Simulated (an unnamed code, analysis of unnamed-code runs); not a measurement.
# O_i (6-fold void) in Na2MoO4 (Fd-3m), charge 0

Wanted: the geometry of O_i (6-fold void) at charge 0 in Na2MoO4 (Fd-3m), and the states that it brings. We take a cell of 56 host atoms with 1 O put in.

Method: plane-wave PAW DFT, PBEsol; relaxation and single points of a defect supercell, in the unnamed code.

### Step 1. The structure

The cell holds 57 atoms: 16 Na, 8 Mo and 33 O. Its edges and angles: a = 9.086 Å, b = 9.086 Å, c = 9.086 Å, α = 90.0°, β = 90.0°, γ = 90.0°. It derives from Na2MoO4 (space group Fd-3m). Nearest the centre at fractional (0.397, 0.625, 0.353): O57 at 0.00 Å, O36 at 1.98 Å, O54 at 1.98 Å, Mo20 at 1.99 Å, Mo22 at 1.99 Å, O49 at 2.19 Å, O26 at 2.19 Å, O30 at 2.37 Å.

Known beforehand: the electronic dielectric constant, 2.94, and the static one, 6.43, from a response run on this crystal (DFPT, PBEsol) at that run's own cell.

The cell's shortest repeat is 9.1 Å.

### Step 2. Relaxing the atoms, PBEsol

Each atom starts 0.05 Å or so off its site in a random direction: a symmetric start keeps its symmetry, and would miss off-centre moves and Jahn–Teller distortions. Forces are taken at the zone centre alone.

q0.relax_smeared/input.yaml reads:

```yaml
crystal:
  lattice:
    - [9.08595436, 0.0, 0.0]
    - [0.0, 9.08595436, 0.0]
    - [0.0, 0.0, 9.08595436]
  atoms:
    - { symbol: Na, position: [0.125, 0.125, 0.125] }
    - { symbol: Na, position: [0.125, 0.625, 0.625] }
    - { symbol: Na, position: [0.625, 0.125, 0.625] }
    - { symbol: Na, position: [0.625, 0.625, 0.125] }
    - { symbol: Na, position: [0.125, 0.375, 0.375] }
    - { symbol: Na, position: [0.125, 0.875, 0.875] }
    - { symbol: Na, position: [0.625, 0.375, 0.875] }
    - { symbol: Na, position: [0.625, 0.875, 0.375] }
    - { symbol: Na, position: [0.375, 0.375, 0.125] }
    - { symbol: Na, position: [0.375, 0.875, 0.625] }
    - { symbol: Na, position: [0.875, 0.375, 0.625] }
    - { symbol: Na, position: [0.875, 0.875, 0.125] }
    - { symbol: Na, position: [0.375, 0.125, 0.375] }
    - { symbol: Na, position: [0.375, 0.625, 0.875] }
    - { symbol: Na, position: [0.875, 0.125, 0.875] }
    - { symbol: Na, position: [0.875, 0.625, 0.375] }
    - { symbol: Mo, position: [0.0, 0.0, 0.5] }
    - { symbol: Mo, position: [0.0, 0.5, 0.0] }
    - { symbol: Mo, position: [0.5, 0.0, 0.0] }
    - { symbol: Mo, position: [0.5, 0.5, 0.5] }
    - { symbol: Mo, position: [0.25, 0.25, 0.75] }
    - { symbol: Mo, position: [0.25, 0.75, 0.25] }
    - { symbol: Mo, position: [0.75, 0.25, 0.25] }
    - { symbol: Mo, position: [0.75, 0.75, 0.75] }
    - { symbol: O, position: [0.36275191, 0.36275191, 0.86275191] }
    - { symbol: O, position: [0.36275191, 0.86275191, 0.36275191] }
    - { symbol: O, position: [0.86275191, 0.36275191, 0.36275191] }
    - { symbol: O, position: [0.86275191, 0.86275191, 0.86275191] }
    - { symbol: O, position: [0.38724809, 0.11275191, 0.11275191] }
    - { symbol: O, position: [0.38724809, 0.61275191, 0.61275191] }
    - { symbol: O, position: [0.88724809, 0.11275191, 0.61275191] }
    - { symbol: O, position: [0.88724809, 0.61275191, 0.11275191] }
    - { symbol: O, position: [0.11275191, 0.11275191, 0.38724809] }
    - { symbol: O, position: [0.11275191, 0.61275191, 0.88724809] }
    - { symbol: O, position: [0.61275191, 0.11275191, 0.88724809] }
    - { symbol: O, position: [0.61275191, 0.61275191, 0.38724809] }
    - { symbol: O, position: [0.11275191, 0.38724809, 0.11275191] }
    - { symbol: O, position: [0.11275191, 0.88724809, 0.61275191] }
    - { symbol: O, position: [0.61275191, 0.38724809, 0.61275191] }
    - { symbol: O, position: [0.61275191, 0.88724809, 0.11275191] }
    - { symbol: O, position: [0.13724809, 0.13724809, 0.86275191] }
    - { symbol: O, position: [0.13724809, 0.63724809, 0.36275191] }
    - { symbol: O, position: [0.63724809, 0.13724809, 0.36275191] }
    - { symbol: O, position: [0.63724809, 0.63724809, 0.86275191] }
    - { symbol: O, position: [0.13724809, 0.36275191, 0.63724809] }
    - { symbol: O, position: [0.13724809, 0.86275191, 0.13724809] }
    - { symbol: O, position: [0.63724809, 0.36275191, 0.13724809] }
    - { symbol: O, position: [0.63724809, 0.86275191, 0.63724809] }
    - { symbol: O, position: [0.38724809, 0.38724809, 0.38724809] }
    - { symbol: O, position: [0.38724809, 0.88724809, 0.88724809] }
    - { symbol: O, position: [0.88724809, 0.38724809, 0.88724809] }
    - { symbol: O, position: [0.88724809, 0.88724809, 0.38724809] }
    - { symbol: O, position: [0.36275191, 0.13724809, 0.63724809] }
    - { symbol: O, position: [0.36275191, 0.63724809, 0.13724809] }
    - { symbol: O, position: [0.86275191, 0.13724809, 0.13724809] }
    - { symbol: O, position: [0.86275191, 0.63724809, 0.63724809] }
    - { symbol: O, position: [0.397476, 0.625, 0.352524] }
  host:
    repeats: [1, 1, 1]
    atoms:
      - { symbol: Na, position: [0.125, 0.125, 0.125] }
      - { symbol: Na, position: [0.125, 0.625, 0.625] }
      # ... 54 more atoms of the perfect host
basis:
  ecutwfc: 420
  xc_grid: 2
hamiltonian:
  xc: pbesol
  pseudopotentials: { kind: paw, paw: { folder: soft_1 }, xc_functional: pbe }
kpoints:
  mp_grid: { grid: [1, 1, 1] }
scf:
  occupations: { method: fermi_dirac, width: 0.01 }
  max_iter: 80
output:
  forces: true
  charged_corrections:
    epsilon: 2.94
    static_epsilon: 6.43
    defect_position: [0.397476, 0.625, 0.352524]
relax:
  f_tol: 0.01
  max_steps: 80
  random_displacement: { amplitude: 0.05, seed: 7891 }
checkpoint:
  write: "../q0.relax_smeared.run"
  compress: false
  write_wavefunctions: true
  write_every: 100000
```

Command:

```bash
dft run input.yaml --threads 4 --pin off --max-ram 11304MiB --backend cpu --events-out ev --progress --plain --runs-dir out
```

Numbers of over 12 decimals in the logs are rounded to 6 here.

The program printed:

```text
[... repeated set-up lines and file paths are left out, and long positions are rounded to six places ...]
Engine: dft, aarch64-unknown-linux-gnu
Pseudopotentials: kind: paw
Pseudopotential: Na, paw, valence charge 9, recommended cutoff 420 eV (normal), soft_1/Na.paw
Pseudopotential: Mo, paw, valence charge 14, recommended cutoff 420 eV (normal), soft_1/Mo.paw
Pseudopotential: O, paw, valence charge 6, recommended cutoff 420 eV (normal), soft_1/O.paw
Functional definition: PBEsol
  exchange = pbesol_x
  correlation = pbesol_c
Crystal: 57 atoms, lattice volume = 750.087 Å³
Basis set: ecut = 420 eV, 14771 PW (Γ), exchange–correlation on 128×128×128 points (8 copies of the dense FFT grid, shifted against one another)
Bands: 284, of which v1, the nominal top of the filled ones, is band 227 counted from 1 (226 counted from 0)
Symmetry: 1 space group operations
k-points: 1
Non-local potential: Na, projectors of the file, l = 0: 3, l = 1: 2, l = 2: 1
Non-local potential: Mo, projectors of the file, l = 0: 3, l = 1: 2, l = 2: 2, l = 3: 1
Non-local potential: O, projectors of the file, l = 0: 2, l = 1: 2, l = 2: 1
PAW form: soft (Blöchl's): semilocal exchange-correlation on the pseudo side does not see the compensation charge
PAW frozen core: Na, regenerated for the run's functional, and the local potential with it (the file was generated under x = pbe(κ = 0.804, μ = 0.219515), c = pbe(β = 0.066725))
PAW frozen core: Mo, regenerated for the run's functional, and the local potential with it (the file was generated under x = pbe(κ = 0.804, μ = 0.219515), c = pbe(β = 0.066725))
PAW frozen core: O, regenerated for the run's functional, and the local potential with it (the file was generated under x = pbe(κ = 0.804, μ = 0.219515), c = pbe(β = 0.066725))
PAW one-centre angular grid: Na, 110 points (default); XC on 64 Gauss nodes
PAW one-centre angular grid: Mo, 590 points (default); XC on 64 Gauss nodes
PAW one-centre angular grid: O, 110 points (default); XC on 64 Gauss nodes
Initial density: superposition of atomic densities (chi_scale 0.1, normalization cell, long waves kept (reshape's long-wave potential 0.31 eV rms))
Initial wavefunctions: pseudopotential atomic-orbital guess
Functional: x = pbesol(κ = 0.804, μ = 0.123457), c = pbesol(β = 0.046)
SCF iter   1: F=—  HF=-81377.164424 eV  |F-HF|=—  |Δ(HF+E_count)|=         —  Δρ=1.23e-1  dr2=1.94e2  ethr=3.10e-3  ⟨swp⟩=6.0  Hψ=994  notcnv=0
preconditioner: auto → Resta (q_TF=auto, 2.509 Å⁻¹)  ε∞=4.0  [insulator: Δε(μ)=0.222 eV  Ē_g=12.706 eV  σ=0.010 eV  W_gap=1.00  n_scr=202 (ndim 8)  ℏωp=21.9 eV  f_vac=0.000  D(μ)=0.01/eV (n_scr^D=0)  ε∞_Penn≈4.0]
SCF iter   2: F=—  HF=-81338.985396 eV  |F-HF|=—  |Δ(HF+E_count)|=    3.82e1  Δρ=6.25e-2  dr2=4.93e1  ethr=3.10e-3  ⟨swp⟩=3.0  Hψ=564  notcnv=0  defer=48
SCF iter   3: F=—  HF=-81329.503870 eV  |F-HF|=—  |Δ(HF+E_count)|=    9.48e0  Δρ=5.00e-2  dr2=7.04e0  ethr=3.10e-3  ⟨swp⟩=4.0  Hψ=500  notcnv=0  defer=48
SCF iter   4: F=—  HF=-81328.025507 eV  |F-HF|=—  |Δ(HF+E_count)|=    1.48e0  Δρ=2.69e-2  dr2=2.17e0  ethr=1.55e-3  ⟨swp⟩=2.0  Hψ=467  notcnv=0  defer=48
SCF iter   5: F=—  HF=-81328.092426 eV  |F-HF|=—  |Δ(HF+E_count)|=   6.69e-2  Δρ=3.74e-2  dr2=3.48e0  ethr=4.78e-4  ⟨swp⟩=4.0  Hψ=388  notcnv=0  defer=48
SCF iter   6: F=—  HF=-81327.621148 eV  |F-HF|=—  |Δ(HF+E_count)|=   4.71e-1  Δρ=2.87e-2  dr2=2.09e0  ethr=4.78e-4  ⟨swp⟩=2.0  Hψ=459  notcnv=0  defer=48
SCF iter   7: F=—  HF=-81327.634884 eV  |F-HF|=—  |Δ(HF+E_count)|=   1.37e-2  Δρ=2.14e-2  dr2=1.37e0  ethr=4.60e-4  ⟨swp⟩=2.0  Hψ=368  notcnv=0  defer=48
SCF iter   8: F=—  HF=-81327.586610 eV  |F-HF|=—  |Δ(HF+E_count)|=   4.83e-2  Δρ=1.95e-2  dr2=1.06e0  ethr=3.03e-4  ⟨swp⟩=2.0  Hψ=237  notcnv=0  defer=48
SCF iter   9: F=—  HF=-81327.463915 eV  |F-HF|=—  |Δ(HF+E_count)|=   1.23e-1  Δρ=1.50e-2  dr2=6.39e-1  ethr=2.33e-4  ⟨swp⟩=2.0  Hψ=237  notcnv=0  defer=48
SCF iter  10: F=—  HF=-81327.420645 eV  |F-HF|=—  |Δ(HF+E_count)|=   4.33e-2  Δρ=6.49e-3  dr2=1.45e-1  ethr=1.41e-4  ⟨swp⟩=1.0  Hψ=236  notcnv=0  defer=48
SCF iter  11: F=—  HF=-81327.426376 eV  |F-HF|=—  |Δ(HF+E_count)|=   5.73e-3  Δρ=1.14e-2  dr2=3.00e-1  ethr=3.19e-5  ⟨swp⟩=2.0  Hψ=332  notcnv=0  defer=48
SCF iter  12: F=—  HF=-81327.431124 eV  |F-HF|=—  |Δ(HF+E_count)|=   4.75e-3  Δρ=1.13e-2  dr2=3.87e-1  ethr=3.19e-5  ⟨swp⟩=2.0  Hψ=237  notcnv=0  defer=48
SCF iter  13: F=—  HF=-81327.427452 eV  |F-HF|=—  |Δ(HF+E_count)|=   3.67e-3  Δρ=1.00e-2  dr2=3.01e-1  ethr=3.19e-5  ⟨swp⟩=1.0  Hψ=236  notcnv=0  defer=48
SCF iter  14: F=—  HF=-81327.420486 eV  |F-HF|=—  |Δ(HF+E_count)|=   6.97e-3  Δρ=5.47e-3  dr2=9.24e-2  ethr=3.19e-5  ⟨swp⟩=1.0  Hψ=236  notcnv=0  defer=48
SCF iter  15: F=—  HF=-81327.419470 eV  |F-HF|=—  |Δ(HF+E_count)|=   1.02e-3  Δρ=3.78e-3  dr2=3.65e-2  ethr=2.04e-5  ⟨swp⟩=1.0  Hψ=236  notcnv=0  defer=48
SCF iter  16: F=—  HF=-81327.418575 eV  |F-HF|=—  |Δ(HF+E_count)|=   8.95e-4  Δρ=1.34e-3  dr2=5.09e-3  ethr=8.05e-6  ⟨swp⟩=1.0  Hψ=236  notcnv=0  defer=48
SCF iter  17: F=—  HF=-81327.418509 eV  |F-HF|=—  |Δ(HF+E_count)|=   6.61e-5  Δρ=9.82e-4  dr2=2.37e-3  ethr=1.12e-6  ⟨swp⟩=1.0  Hψ=236  notcnv=0  defer=48
SCF iter  18: F=—  HF=-81327.426201 eV  |F-HF|=—  |Δ(HF+E_count)|=   7.69e-3  Δρ=2.18e-4  dr2=1.33e-4  ethr=5.21e-7  ⟨swp⟩=1.0  Hψ=236  notcnv=0  defer=48
SCF iter  19: F=—  HF=-81327.426198 eV  |F-HF|=—  |Δ(HF+E_count)|=   2.87e-6  Δρ=2.01e-4  dr2=1.18e-4  ethr=2.94e-8  ⟨swp⟩=1.0  Hψ=236  notcnv=0  defer=48
SCF iter  20: F=—  HF=-81327.426203 eV  |F-HF|=—  |Δ(HF+E_count)|=   4.94e-6  Δρ=5.20e-4  dr2=8.80e-4  ethr=2.59e-8  ⟨swp⟩=2.0  Hψ=367  notcnv=0  defer=48  recentre
SCF iter  21: F=—  HF=-81327.426186 eV  |F-HF|=—  |Δ(HF+E_count)|=   1.77e-5  Δρ=7.92e-5  dr2=3.27e-5  ethr=2.59e-8  ⟨swp⟩=1.0  Hψ=236  notcnv=0  defer=48
SCF iter  22: F=—  HF=-81327.426187 eV  |F-HF|=—  |Δ(HF+E_count)|=   8.35e-7  Δρ=7.99e-5  dr2=2.80e-5  ethr=7.21e-9  ⟨swp⟩=1.0  Hψ=236  notcnv=0  defer=48
SCF iter  23: F=-81327.426186 eV  HF=-81327.426187 eV  |F-HF|=1.33e-6  |Δ(HF+E_count)|=   4.04e-7  Δρ=1.74e-5  dr2=1.76e-6  ethr=5.51e-10  ⟨swp⟩=2.0  Hψ=703  notcnv=0
SCF 1 converged in 23 iterations: F = -81327.426186 eV  dr2 = 1.76e-6
  greatest PAW one-centre occupation: 0.999 electrons in one spin orbital (limit 2), on the Na atom at site 15 (counted from 0), in its partial waves of l = 0
relax step   1: F+E_penalty+E_count = -81327.42618563 eV  Δ(F+E_penalty+E_count) = +0.000e0 eV  max|allowed force component| = 4.419e0 eV/Å  Δτ_max = 0.0000 Å  (23 SCF iters, dr2 threshold 2.50e-6 eV, accepted)
[... the SCF cycles and remarks between the steps are left out from here to the last step ...]
relax step   2: F+E_penalty+E_count = -81329.84990501 eV  Δ(F+E_penalty+E_count) = -2.424e0 eV  max|allowed force component| = 9.897e-1 eV/Å  Δτ_max = 0.1989 Å  (17 SCF iters, dr2 threshold 1.00e-4 eV, accepted)
relax step   3: F+E_penalty+E_count = -81330.45468062 eV  Δ(F+E_penalty+E_count) = -6.048e-1 eV  max|allowed force component| = 1.715e0 eV/Å  Δτ_max = 0.2000 Å  (10 SCF iters, dr2 threshold 6.12e-5 eV, accepted)
relax step   4: F+E_penalty+E_count = -81331.04428928 eV  Δ(F+E_penalty+E_count) = -5.896e-1 eV  max|allowed force component| = 1.887e0 eV/Å  Δτ_max = 0.1949 Å  (8 SCF iters, dr2 threshold 1.00e-4 eV, accepted)
relax step   5: F+E_penalty+E_count = -81331.60374981 eV  Δ(F+E_penalty+E_count) = -5.595e-1 eV  max|allowed force component| = 1.194e0 eV/Å  Δτ_max = 0.1950 Å  (8 SCF iters, dr2 threshold 1.00e-4 eV, accepted)
relax step   6: F+E_penalty+E_count = -81331.92756561 eV  Δ(F+E_penalty+E_count) = -3.238e-1 eV  max|allowed force component| = 8.027e-1 eV/Å  Δτ_max = 0.1950 Å  (7 SCF iters, dr2 threshold 1.00e-4 eV, accepted)
relax step   7: F+E_penalty+E_count = -81332.12637418 eV  Δ(F+E_penalty+E_count) = -1.988e-1 eV  max|allowed force component| = 9.166e-1 eV/Å  Δτ_max = 0.1607 Å  (7 SCF iters, dr2 threshold 1.00e-4 eV, accepted)
relax step   8: F+E_penalty+E_count = -81332.36828109 eV  Δ(F+E_penalty+E_count) = -2.419e-1 eV  max|allowed force component| = 1.108e0 eV/Å  Δτ_max = 0.1988 Å  (7 SCF iters, dr2 threshold 1.00e-4 eV, accepted)
relax step   9: F+E_penalty+E_count = -81332.44736825 eV  Δ(F+E_penalty+E_count) = -7.909e-2 eV  max|allowed force component| = 1.611e0 eV/Å  Δτ_max = 0.1949 Å  (7 SCF iters, dr2 threshold 1.00e-4 eV, accepted)
relax step  10: F+E_penalty+E_count = -81332.66969761 eV  Δ(F+E_penalty+E_count) = -2.223e-1 eV  max|allowed force component| = 4.049e-1 eV/Å  Δτ_max = 0.2000 Å  (8 SCF iters, dr2 threshold 1.00e-4 eV, accepted)
relax step  11: F+E_penalty+E_count = -81332.73402442 eV  Δ(F+E_penalty+E_count) = -6.433e-2 eV  max|allowed force component| = 3.210e-1 eV/Å  Δτ_max = 0.1967 Å  (8 SCF iters, dr2 threshold 1.04e-5 eV, accepted)
relax step  12: F+E_penalty+E_count = -81332.74244053 eV  Δ(F+E_penalty+E_count) = -8.416e-3 eV  max|allowed force component| = 3.148e-1 eV/Å  Δτ_max = 0.0297 Å  (6 SCF iters, dr2 threshold 6.51e-6 eV, accepted)
relax step  13: F+E_penalty+E_count = -81332.75682304 eV  Δ(F+E_penalty+E_count) = -1.438e-2 eV  max|allowed force component| = 3.792e-2 eV/Å  Δτ_max = 0.0326 Å  (6 SCF iters, dr2 threshold 6.23e-5 eV, accepted)
relax step  14: F+E_penalty+E_count = -81332.75682496 eV  Δ(F+E_penalty+E_count) = -1.919e-6 eV  max|allowed force component| = 3.794e-2 eV/Å  Δτ_max = 0.0000 Å  (5 SCF iters, accepted)
relax step  15: F+E_penalty+E_count = -81332.75759845 eV  Δ(F+E_penalty+E_count) = -7.735e-4 eV  max|allowed force component| = 1.040e-2 eV/Å  Δτ_max = 0.0148 Å  (8 SCF iters, accepted)
SCF iter   1: F=—  HF=-81332.750685 eV  |F-HF|=—  |Δ(HF+E_count)|=         —  Δρ=3.36e-4  dr2=3.76e-4  ethr=8.42e-7  ⟨swp⟩=4.0  Hψ=619  notcnv=0  defer=49
SCF iter   2: F=—  HF=-81332.750616 eV  |F-HF|=—  |Δ(HF+E_count)|=   6.87e-5  Δρ=1.83e-4  dr2=1.09e-4  ethr=8.28e-8  ⟨swp⟩=2.0  Hψ=458  notcnv=0  defer=49
SCF iter   3: F=—  HF=-81332.750591 eV  |F-HF|=—  |Δ(HF+E_count)|=   2.54e-5  Δρ=9.17e-5  dr2=4.37e-5  ethr=2.40e-8  ⟨swp⟩=2.0  Hψ=414  notcnv=0  defer=49
SCF iter   4: F=—  HF=-81332.757686 eV  |F-HF|=—  |Δ(HF+E_count)|=   7.10e-3  Δρ=2.34e-5  dr2=2.94e-6  ethr=9.63e-9  ⟨swp⟩=2.0  Hψ=454  notcnv=0  defer=49
SCF iter   5: F=—  HF=-81332.757687 eV  |F-HF|=—  |Δ(HF+E_count)|=   8.05e-7  Δρ=1.22e-5  dr2=8.75e-7  ethr=6.48e-10  ⟨swp⟩=2.0  Hψ=366  notcnv=0  defer=49
SCF iter   6: F=—  HF=-81332.757687 eV  |F-HF|=—  |Δ(HF+E_count)|=   5.45e-7  Δρ=7.99e-6  dr2=4.95e-7  ethr=1.93e-10  ⟨swp⟩=2.0  Hψ=365  notcnv=0  defer=49
SCF iter   7: F=-81332.757687 eV  HF=-81332.757687 eV  |F-HF|=1.10e-8  |Δ(HF+E_count)|=   6.66e-8  Δρ=1.97e-6  dr2=2.97e-8  ethr=2.20e-11  ⟨swp⟩=2.0  Hψ=872  notcnv=0
SCF 16 converged in 7 iterations: F = -81332.757687 eV  dr2 = 2.97e-8
relax step  16: F+E_penalty+E_count = -81332.75768735 eV  Δ(F+E_penalty+E_count) = -8.890e-5 eV  max|allowed force component| = 3.252e-3 eV/Å  Δτ_max = 0.0039 Å  (7 SCF iters, accepted)
NSCF: frozen V_eff on 1 k-points
the band table was solved once a step of the walk had ended and its energy, with any forces and stress, was formed, with the checks that follow a solve (1021 applications of the Hamiltonian). They found nothing against the state; [...]
SCF converged after 7 iterations
Free energy (F): -81332.757687 eV
Harris-Foulkes:  -81332.757687 eV  (|F-HF|=1.10e-8)
Internal energy: -81332.757687 eV  (E = F + TS)
E sigma→0 (E₀):  -81332.757687 eV
Fermi energy:    6.767874 eV
--- Per-component energies (eV) ---
  E_band       = -5556.021587
  E_kinetic    = 10720.362992
  E_local      = -44219.757216  (includes V_loc(G=0)·N_el)
  E_nonlocal   = 7374.212132
  E_hartree    = 15152.078991
  E_xc         = -4308.805888
  E_vxc        = -5487.317170  (∫ρ·V_xc dr)
  E_paw        = -34926.693041  (= ΣΔE_a)
  E_vpaw       = -4247.714662  (= ΣTr[D̂ρ^β])
  E_aug_tail   = 0.026534  (compensation charges beyond the density's cutoff)
  E_ewald      = -31127.896193
  E_core_change = 3.714002  (= ΣΔE_core)
  E_smearing   = -0.000000  (= −TS)
  E_closure    = 0.000000  (closes the sum)
  Σ components = -81332.757687   (vs F -81332.757687, Δ=0.00e0)
--- Forces (eV/Å), atoms counted from 1 ---
  atom   1  Na    -0.00002481    -0.00015804     0.00016867
  atom   2  Na     0.00031357    -0.00004007     0.00051987
  [... 1 atom left out ...]
  atom   4  Na    -0.00021470    -0.00023617     0.00023672
  [... 15 atoms left out ...]
  atom  20  Mo     0.00050756     0.00033775     0.00069119
  [... 1 atom left out ...]
  atom  22  Mo     0.00212324     0.00012928    -0.00245725
  [... 3 atoms left out ...]
  atom  26  O      0.00025808     0.00088311     0.00019275
  [... 3 atoms left out ...]
  atom  30  O     -0.00018436     0.00024828     0.00016979
  [... 5 atoms left out ...]
  atom  36  O      0.00093688     0.00000506    -0.00012117
  [... 5 atoms left out ...]
  atom  42  O     -0.00022077    -0.00098049    -0.00010166
  [... 6 atoms left out ...]
  atom  49  O     -0.00011128    -0.00027222     0.00017303
  [... 4 atoms left out ...]
  atom  54  O      0.00190981     0.00063311     0.00307991
  [... 2 atoms left out ...]
  atom  57  O     -0.00325387    -0.00015131    -0.00194815
  max |Σ_I F_I| component: 3.18e-4 eV/Å
--- Band table (eV) ---
  k-point 0: bands = ["-56.3264", "-55.9621", "-55.9404", "-55.9403", [... 276 left out ...] "14.2628", "14.3241", "14.3248", "14.3525"]
--- Relaxed structure (16 steps of the walk, 16 accepted, 0 SCFs on fresh bases) ---
  F+E_penalty+E_count = -81332.75768735 eV   max|allowed force component| = 3.252e-3 eV/Å
  atoms:
    - { symbol: Na, position: [0.125647, 0.126902, 0.128654] }
    - { symbol: Na, position: [0.123014, 0.625931, 0.629231] }
    [... 1 atom left out ...]
    - { symbol: Na, position: [0.646871, 0.621871, 0.121404] }
    [... 15 atoms left out ...]
    - { symbol: Mo, position: [0.500867, 0.498071, 0.499360] }
    [... 1 atom left out ...]
    - { symbol: Mo, position: [0.243674, 0.755275, 0.259670] }
    [... 3 atoms left out ...]
    - { symbol: O, position: [0.353223, 0.872606, 0.370675] }
    [... 3 atoms left out ...]
    - { symbol: O, position: [0.385710, 0.614825, 0.605784] }
    [... 5 atoms left out ...]
    - { symbol: O, position: [0.620158, 0.608587, 0.391442] }
    [... 5 atoms left out ...]
    - { symbol: O, position: [0.131455, 0.645621, 0.371897] }
    [... 6 atoms left out ...]
    - { symbol: O, position: [0.388796, 0.381392, 0.390029] }
    [... 4 atoms left out ...]
    - { symbol: O, position: [0.298072, 0.633828, 0.089441] }
    [... 2 atoms left out ...]
    - { symbol: O, position: [0.413959, 0.633936, 0.205290] }
```

Elapsed: 80 s, on 4 threads of Arm Neoverse V1, shared host; peak memory 0.99 GiB.

Relaxation path:

| step | energy less that of the first step (eV) | largest force component (eV/Å) |
| --- | --- | --- |
| 1 | 0.0000 | 4.4190 |
| 2 | -2.4237 | 0.9897 |
| 3 | -3.0285 | 1.7153 |
| 4 | -3.6181 | 1.8866 |
| 5 | -4.1776 | 1.1943 |
| 6 | -4.5014 | 0.8027 |
| 7 | -4.7002 | 0.9166 |
| 8 | -4.9421 | 1.1077 |
| 9 | -5.0212 | 1.6108 |
| 10 | -5.2435 | 0.4049 |
| 11 | -5.3078 | 0.3210 |
| 12 | -5.3163 | 0.3148 |
| 13 | -5.3306 | 0.0379 |
| 14 | -5.3306 | 0.0379 |
| 15 | -5.3314 | 0.0104 |
| 16 | -5.3315 | 0.0033 |

The atoms that moved most (Å, from the sites as typed, ahead of the random displacement, the mean shift of all atoms taken out):

| atom | dx | dy | dz | length |
| --- | --- | --- | --- | --- |
| O57 | 0.153 | 0.080 | -1.332 | 1.343 |
| O54 | -0.584 | -0.032 | -0.428 | 0.725 |
| Na4 | 0.202 | -0.030 | -0.027 | 0.206 |
| Na14 | 0.066 | -0.030 | -0.162 | 0.178 |
| O46 | -0.038 | 0.088 | 0.123 | 0.156 |
| O26 | -0.083 | 0.088 | 0.078 | 0.144 |
| O42 | -0.049 | 0.075 | 0.089 | 0.126 |
| Mo22 | -0.054 | 0.047 | 0.094 | 0.118 |

The largest force component ends at 0.0033 eV/Å, within the tolerance of 0.01 eV/Å. The energy fell by 5.33 eV, counted from the randomly displaced start.

Neighbours of O57 at the end:

| atom | distance (Å) |
| --- | --- |
| O54 | 1.489 |
| Mo22 | 1.963 |
| Na4 | 2.252 |
| Na9 | 2.487 |
| O36 | 2.535 |
| O26 | 2.695 |
| O49 | 2.852 |
| O42 | 2.982 |

Among the atoms that came to bonding distance: O54–O57 1.49 Å (from 1.98).

(Continued in part 2 of 2.)

[Logs are printed without paths, hosts, clocks, repeated set-up lines and the standing remarks that a program may print on its own settings, such as how far it seeks lower states.]

[Hosts, paths, dates, database ids (printed as entryN), source tags and the programs' standing remarks are cut or masked in the printed files.]

[A defect's name tells the site on which it was built; relaxed atoms can leave that site.]

[For some hosts the program warned that the k-mesh of the response run may be too coarse for force constants and the static dielectric constant; such warnings are not shown here.]
